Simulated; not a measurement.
Computed results, one entry a study.

### LaC2 (I4/mmm): phonon-mediated transition temperature

Symmetry: I4/mmm, No. 139, tetragonal system. The conventional cell has a = 3.892 Å, b = 3.892 Å, c = 6.530 Å, α = 90.00°, β = 90.00°, γ = 90.00°. Nearest to La lie 10 C at 2.62 to 2.83 Å. Nearest to C lie 1 C at 1.29 Å and 5 La at 2.62 to 2.83 Å. Farther neighbours are not listed.

- method: DFT PBEsol, scalar-relativistic, plane waves, PAW
- program: unnamed code
- settings of one run: cutoff 420 eV, 9×9×9 k-mesh, Methfessel-Paxton occupations, smearing width 0.2 eV, 16×16×16 scattering mesh, 3×3×3 q-mesh
- cost: 8 runs, 11 min in all on 8 threads of Arm Neoverse V2, shared host (the runs of this entry)
- notes: By the run’s own test λ is not converged in the fine mesh: it moves by 1 % between the two finest, and by up to 19 % in the other runs. The run’s transport test calls it not converged in the mesh; ρ(300 K) moves by 10 % in the component that moves most. In 2 of the runs shown, the last among them, the self-energy step met imaginary modes and the program fell back to plain Fourier phonons, a sign of a lattice near an instability that the q mesh may not hold. μ* is a typed number, phonons are harmonic, and spin fluctuations are left out; at μ* = 0.13 McMillan’s formula turns 1 % in λ into about 5.6 % in Tc.
- meshes: q 3×3×3, k 9×9×9, scattering 16×16×16
- coupling constant λ: 0.473
- log mean phonon energy ħω_log: 21.2 meV
- Allen–Dynes Tc at μ* = 0.1: 2.43 K
- Allen–Dynes Tc at μ* = 0.13: 1.37 K
- anisotropic Eliashberg Tc at μ* = 0.1: 2.33 K
- anisotropic Eliashberg Tc at μ* = 0.13: 1.37 K

In the last run (PBEsol, q 3×3×3, k 9×9×9, scattering 16×16×16), with λ = 0.47 and ħω_log = 21.2 meV, Tc at μ* = 0.13 is 1.3 K by McMillan's formula, 1.4 K by Allen and Dynes's and 1.4 K by the anisotropic Eliashberg equations. Allen and Dynes's formula meets the measured 1.6 K at μ* near 0.12.

[Hosts, paths, dates, database ids (printed as entryN), source tags and the programs' standing remarks are cut or masked in the printed files.]
